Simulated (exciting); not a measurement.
Consider TlF, space group P4/nmm.

```xyz
4
Lattice="3.7828 0.0000 0.0000 0.0000 3.7828 0.0000 0.0000 0.0000 6.1231" Properties=species:S:1:pos:R:3 pbc="T T T"
Tl    0.0000    1.8914    4.5685
Tl    1.8914    0.0000    1.5547
F     0.0000    1.8914    0.8732
F     1.8914    0.0000    5.2500
```

Absorber: atom 3, with 1 Tl at 2.43 Å and 4 Tl at 2.76 Å (5-fold, site symmetry 4mm). Method: exciting, all-electron LAPW+lo, LDA, exchange and screened direct term (singlet BSE), 4×4×3 shifted k points, 31 conduction bands, |G+q| up to 3 bohr⁻¹, full RPA screening with nempty = 59, Lorentzian half width 0.45 eV.

Predict the F K near-edge structure at this level.

Bound core exciton? Undecided on this mesh: the first bright state (over 5 % of the brightest) lies at -0.48 eV from the Kohn–Sham onset; weaker or dark states reach down to -0.62 eV. Maxima (height): 0.2 eV (1.00), 2.3 eV (0.51), 8.0 eV (0.26), 10.5 eV (0.21), 15.2 eV (0.36) and 18.9 eV (0.24).

Energy from the Kohn–Sham onset, core level to the lowest empty state found on the meshes used; Im ε in relative units:

| E (eV) | Im ε |
| --- | --- |
| -4.0 | 0.02 |
| -3.5 | 0.03 |
| -3.0 | 0.03 |
| -2.5 | 0.04 |
| -2.0 | 0.06 |
| -1.5 | 0.10 |
| -1.0 | 0.19 |
| -0.5 | 0.45 |
| 0.0 | 0.93 |
| 0.5 | 0.84 |
| 1.0 | 0.52 |
| 1.5 | 0.41 |
| 2.0 | 0.47 |
| 2.5 | 0.50 |
| 3.0 | 0.42 |
| 3.5 | 0.37 |
| 4.0 | 0.29 |
| 4.5 | 0.22 |
| 5.0 | 0.18 |
| 5.5 | 0.15 |
| 6.0 | 0.12 |
| 6.5 | 0.10 |
| 7.0 | 0.13 |
| 7.5 | 0.22 |
| 8.0 | 0.26 |
| 8.5 | 0.20 |
| 9.0 | 0.15 |
| 9.5 | 0.15 |
| 10.0 | 0.17 |
| 10.5 | 0.21 |
| 11.0 | 0.20 |
| 11.5 | 0.20 |
| 12.0 | 0.23 |
| 12.5 | 0.24 |
| 13.0 | 0.24 |
| 13.5 | 0.24 |
| 14.0 | 0.25 |
| 14.5 | 0.29 |
| 15.0 | 0.36 |
| 15.5 | 0.34 |
| 16.0 | 0.28 |
| 16.5 | 0.24 |
| 17.0 | 0.21 |
| 17.5 | 0.19 |
| 18.0 | 0.18 |
| 18.5 | 0.22 |
| 19.0 | 0.24 |
| 19.5 | 0.23 |
| 20.0 | 0.20 |
| 20.5 | 0.18 |
| 21.0 | 0.17 |

Binding energies aren't converged on 48 k points, and fine structure above the first lines is partly noise of the mesh. The kernel cutoff is low for a compact core orbital, so the effect of exchange is a lower bound. The zero comes from the shifted mesh, which comes near the band minimum without meeting it. The Kohn–Sham onset, 651 eV, is no photon energy: the scale needs a rigid shift. Bands and screening come from semilocal DFT, whose small gap overscreens. Vibrations and energy-dependent lifetimes are left out. The structure is a published determination, not relaxed.

Measured cost of this study's runs, whether or not they are used above (exciting, LDA, LAPW, TlF, 4 atoms, k-mesh 4×4×3), all on 2 MPI ranks of Arm Neoverse V1, shared host:

| run | empty bands | runs | wall time |
| --- | --- | --- | --- |
| SCF | – | 2 | 36 to 44 s each |
| core-level BSE | 31 | 1 | 27 min |

Each time is that of one step. Some steps read the files of earlier runs, which need not all be listed here.

[Banner, clock and machine lines of the logs are left out without a mark of their own.]

[Logs are printed without paths, hosts, clocks, repeated set-up lines and the standing remarks that a program may print on its own settings, such as how far it seeks lower states.]

[Hosts, paths, dates, database ids (printed as entryN), source tags and the programs' standing remarks are cut or masked in the printed files.]
